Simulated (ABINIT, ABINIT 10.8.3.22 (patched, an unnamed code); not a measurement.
# Converging GW for CsI (Pm-3m) in ABINIT

Aim: raise bands and screening cutoff together for CsI (Pm-3m) and follow gap and time.

Program: ABINIT 10.8.3.22 (patched build). Level of theory: LDA and many-body steps on it, plane waves. Results are calculated unless marked as measured.

Report form: the programs' logs are mostly left out.

**1. The starting structure**

The structure is cubic, space group Pm-3m (No. 221). The conventional cell has a = 4.567 Å, b = 4.567 Å, c = 4.567 Å, α = 90.00°, β = 90.00°, γ = 90.00°. Nearest to Cs lie 8 I at 3.95 Å. Nearest to I lie 8 Cs at 3.95 Å. Farther neighbours and most contacts between anions are not listed.

The cell and positions come from the Crystallography Open Database and are kept as given unless a step says otherwise. Spin-orbit coupling is left out unless a step names it.

**2. Empty states on the mesh, 2×2×2 mesh, 178 bands**

This step: ABINIT 10.8.3.22 (patched build); DFT, LDA, plane waves, norm-conserving pseudopotentials.

The sums over transitions need many empty states on a uniform mesh; this step solves for them.

run.abi reads:

```
acell 3*1.0 Angstrom
rprim 
  4.566700000000 0.000000000000 0.000000000000
  0.000000000000 4.566700000000 0.000000000000
  0.000000000000 0.000000000000 4.566700000000
ntypat 2
znucl 55 53
natom 2
typat 1 2
xred 
  0.000000000000 0.000000000000 0.000000000000
  0.500000000000 0.500000000000 0.500000000000
pp_dirpath "pseudos"
pseudos "Cs.upf, I.upf"
ecut 31
ngkpt 2 2 2
nshiftk 1
shiftk 0 0 0
kptopt 1
chksymbreak 0
iscf -2
irdden 1
istwfk *1
nband 178
nbdbuf 16
tolwfr 1e-09
nstep 60
prtvol 0
indata_prefix "in"
outdata_prefix "out"
tmpdata_prefix "tmp"
```

Run with:

```bash
abinit run.abi > log
```

Run time: 2.3 min. Hardware: 1 MPI rank of Arm Neoverse V1, shared host; peak memory 0.14 GiB.

Numbers from this step:

| Property | Result |
| --- | --- |
| gap | 3.524 eV |
| k of the valence top | 0.5, 0.5, 0 |
| k of the conduction bottom | 0, 0, 0 |
| least direct gap | 3.612 eV |
| k points computed | 4 |
| lowest point of the top converged band, above the valence top | 71.8971 eV |

On this mesh the gap is 3.524 eV.

The density comes from a self-consistent run that is not shown.

**3. Screening, 2×2×2 mesh, 27 bands, screening to 62.6 eV**

The RPA dielectric matrix is built and inverted for each q.

This step: RPA screening on LDA, plane waves, norm-conserving pseudopotentials.

run.abi, as its differences from that of step 2:

```diff
@@ -20,10 +20,11 @@
 chksymbreak 0
-iscf -2
-irdden 1
 istwfk *1
-nband 178
-nbdbuf 16
-tolwfr 1e-09
-nstep 60
-prtvol 0
+occopt 1
+irdwfk 1
+optdriver 3
+nband 27
+ecuteps 2.3
+inclvkb 2
+awtr 1
+symchi 1
 indata_prefix "in"
```

Run with:

```bash
abinit run.abi > log
```

It took 4.4 s on 1 MPI rank; peak memory 0.13 GiB.

This step gave:

* ε∞ with local fields, on this mesh, along the program's q direction: 4.185
* the same without local fields: 4.969
* plasma frequency: 15.22 eV
* plane waves in the screening matrix: 93

Local fields lower ε∞ by 16 %. On a Γ-centred mesh this coarse the value itself is usually too large, while a short band sum pulls it down.

**4. 27 bands, 62.6 eV**

The self-energy is evaluated for the states that the input lists, and the levels follow from it, in one-shot runs by the linearised quasiparticle equation.

This step: G0W0 on LDA, plane waves, norm-conserving pseudopotentials.

run.abi, as its differences from that of step 3:

```diff
@@ -23,8 +23,17 @@
 irdwfk 1
-optdriver 3
+optdriver 4
 nband 27
+gwcalctyp 0
+ecutsigx 31
+symsigma 1
+nkptgw 2
+kptgw 
+  0.5000000000 0.5000000000 0.0000000000
+  0.0000000000 0.0000000000 0.0000000000
+bdgw 
+  6 10
+  6 11
 ecuteps 2.3
-inclvkb 2
-awtr 1
-symchi 1
+irdscr 1
+ppmodel 1
 indata_prefix "in"
```

Run with:

```bash
abinit run.abi > log
```

Wall time 3.9 s (1 MPI rank); peak memory 0.17 GiB.

This step gave:

```
G0W0 gap on the points computed              : 5.384 eV
starting gap on the mesh                     : 3.524 eV
k of the valence top                         : 0.5, 0.5, 0
k of the conduction bottom                   : 0, 0, 0
Z at the valence top                         : 0.814
Z at the conduction bottom                   : 0.846
least direct G0W0 gap on the computed points : 5.476 eV
```

The gap on the mesh goes from 3.52 eV to 5.38 eV, a correction of +1.86 eV.

**5. Screening, 2×2×2 mesh, 71 bands, screening to 114.3 eV**

This step: RPA screening on LDA, plane waves, norm-conserving pseudopotentials.

run.abi, as its differences from that of step 4:

```diff
@@ -23,17 +23,8 @@
 irdwfk 1
-optdriver 4
-nband 27
-gwcalctyp 0
-ecutsigx 31
-symsigma 1
-nkptgw 2
-kptgw 
-  0.5000000000 0.5000000000 0.0000000000
-  0.0000000000 0.0000000000 0.0000000000
-bdgw 
-  6 10
-  6 11
-ecuteps 2.3
-irdscr 1
-ppmodel 1
+optdriver 3
+nband 71
+ecuteps 4.2
+inclvkb 2
+awtr 1
+symchi 1
 indata_prefix "in"
```

Run with:

```bash
abinit run.abi > log
```

Wall time 11 s (1 MPI rank); peak memory 0.23 GiB.

This step gave:

- ε∞ with local fields, on this mesh, along the program's q direction: 4.196
- the same without local fields: 5.016
- plasma frequency: 15.22 eV
- plane waves in the screening matrix: 251

**6. 71 bands, 114.3 eV**

This step: G0W0 on LDA, plane waves, norm-conserving pseudopotentials.

run.abi, as its differences from that of step 5:

```diff
@@ -23,8 +23,17 @@
 irdwfk 1
-optdriver 3
+optdriver 4
 nband 71
+gwcalctyp 0
+ecutsigx 31
+symsigma 1
+nkptgw 2
+kptgw 
+  0.5000000000 0.5000000000 0.0000000000
+  0.0000000000 0.0000000000 0.0000000000
+bdgw 
+  6 10
+  6 11
 ecuteps 4.2
-inclvkb 2
-awtr 1
-symchi 1
+irdscr 1
+ppmodel 1
 indata_prefix "in"
```

Run with:

```bash
abinit run.abi > log
```

Run time: 15 s. Hardware: 1 MPI rank; peak memory 0.24 GiB.

Numbers from this step:

```
G0W0 gap on the points computed              : 5.36 eV
starting gap on the mesh                     : 3.524 eV
k of the valence top                         : 0.5, 0.5, 0
k of the conduction bottom                   : 0, 0, 0
Z at the valence top                         : 0.8
Z at the conduction bottom                   : 0.836
least direct G0W0 gap on the computed points : 5.452 eV
```

Against G0W0 in ABINIT (2×2×2 mesh, 27 bands, screening to 62.6 eV, Godby-Needs plasmon pole), the gap moves by −0.024 eV.

**7. Screening, 2×2×2 mesh, 162 bands, screening to 176.9 eV**

This step: RPA screening on LDA, plane waves, norm-conserving pseudopotentials.

run.abi, as its differences from that of step 6:

```diff
@@ -23,17 +23,8 @@
 irdwfk 1
-optdriver 4
-nband 71
-gwcalctyp 0
-ecutsigx 31
-symsigma 1
-nkptgw 2
-kptgw 
-  0.5000000000 0.5000000000 0.0000000000
-  0.0000000000 0.0000000000 0.0000000000
-bdgw 
-  6 10
-  6 11
-ecuteps 4.2
-irdscr 1
-ppmodel 1
+optdriver 3
+nband 162
+ecuteps 6.5
+inclvkb 2
+awtr 1
+symchi 1
 indata_prefix "in"
```

Run with:

```bash
abinit run.abi > log
```

Elapsed: 34 s, on 1 MPI rank; peak memory 0.47 GiB.

Numbers from this step:

```
ε∞ with local fields, on this mesh, along the program's q direction : 4.198
the same without local fields                                       : 5.018
plasma frequency                                                    : 15.22 eV
plane waves in the screening matrix                                 : 485
```

**8. 162 bands, 176.9 eV**

This step: G0W0 on LDA, plane waves, norm-conserving pseudopotentials.

run.abi, as its differences from that of step 7:

```diff
@@ -23,8 +23,17 @@
 irdwfk 1
-optdriver 3
+optdriver 4
 nband 162
+gwcalctyp 0
+ecutsigx 31
+symsigma 1
+nkptgw 2
+kptgw 
+  0.5000000000 0.5000000000 0.0000000000
+  0.0000000000 0.0000000000 0.0000000000
+bdgw 
+  6 10
+  6 11
 ecuteps 6.5
-inclvkb 2
-awtr 1
-symchi 1
+irdscr 1
+ppmodel 1
 indata_prefix "in"
```

Run with:

```bash
abinit run.abi > log
```

Wall time 97 s (1 MPI rank); peak memory 0.53 GiB.

Numbers from this step:

- G0W0 gap on the points computed: 5.493 eV
- starting gap on the mesh: 3.524 eV
- k of the valence top: 0.5, 0.5, 0
- k of the conduction bottom: 0, 0, 0
- least direct G0W0 gap on the computed points: 5.582 eV

Against G0W0 in ABINIT (2×2×2 mesh, 71 bands, screening to 114.3 eV, Godby-Needs plasmon pole), the gap moves by +0.133 eV.

**9. The runs together**

Times are wall times on 1 MPI rank of Arm Neoverse V1, shared host, good to a factor of about two. A run's time includes the screening step that it read.

```tsv
run	mesh	bands	screening cutoff (eV)	DFT gap (eV)	gap on the mesh (eV)	direct (eV)	ε∞ used	time
27 bands, 62.6 eV	2×2×2	27	62.6	3.524	5.384	5.476	4.19	8.3 s
71 bands, 114.3 eV	2×2×2	71	114.3	3.524	5.360	5.452	4.20	26 s
162 bands, 176.9 eV	2×2×2	162	176.9	3.524	5.493	5.582	4.20	2.2 min
```

**10. Results**

```yaml
27_bands_62p6_ev: 5.384 eV
71_bands_114p3_ev: 5.360 eV
162_bands_176p9_ev: 5.493 eV
known_limits: not at the basis limit; no spin-orbit coupling; coarse k mesh
```

From the first rung to the last the gap moves by +0.11 eV for 16 times the time. The gap turns back along the series, so no limit is drawn from it. In the G0W0 runs levels were corrected at 2 k points alone, so a gap called «on the mesh» is the least over those, and an edge elsewhere would be missed. The 2×2×2 mesh is coarse for this cell, which bears on the long-range parts of exchange and screening. The many-body steps are scalar-relativistic: spin-orbit coupling is not in them.

[Paths, hosts, dates, memory and timing lines, banners, echoed tables and standing remarks are left out of the program output.]

[Logs are printed without paths, hosts, clocks, repeated set-up lines and the standing remarks that a program may print on its own settings, such as how far it seeks lower states.]

[Runs of the session that timed out or met a known fault of the program may be left out.]

[Hosts, paths, dates, database ids (printed as entryN), source tags and the programs' standing remarks are cut or masked in the printed files.]

[G0W0 gaps are taken among the corrected bands and points alone; a level outside them can change the order at an edge.]

[Where the unnamed code stands beside ABINIT at settings called matched, ABINIT's density can come from a denser mesh and the files from another edition; pairs whose starting gaps differed by over 0.03 eV were left out, so agreement reads better than it is.]
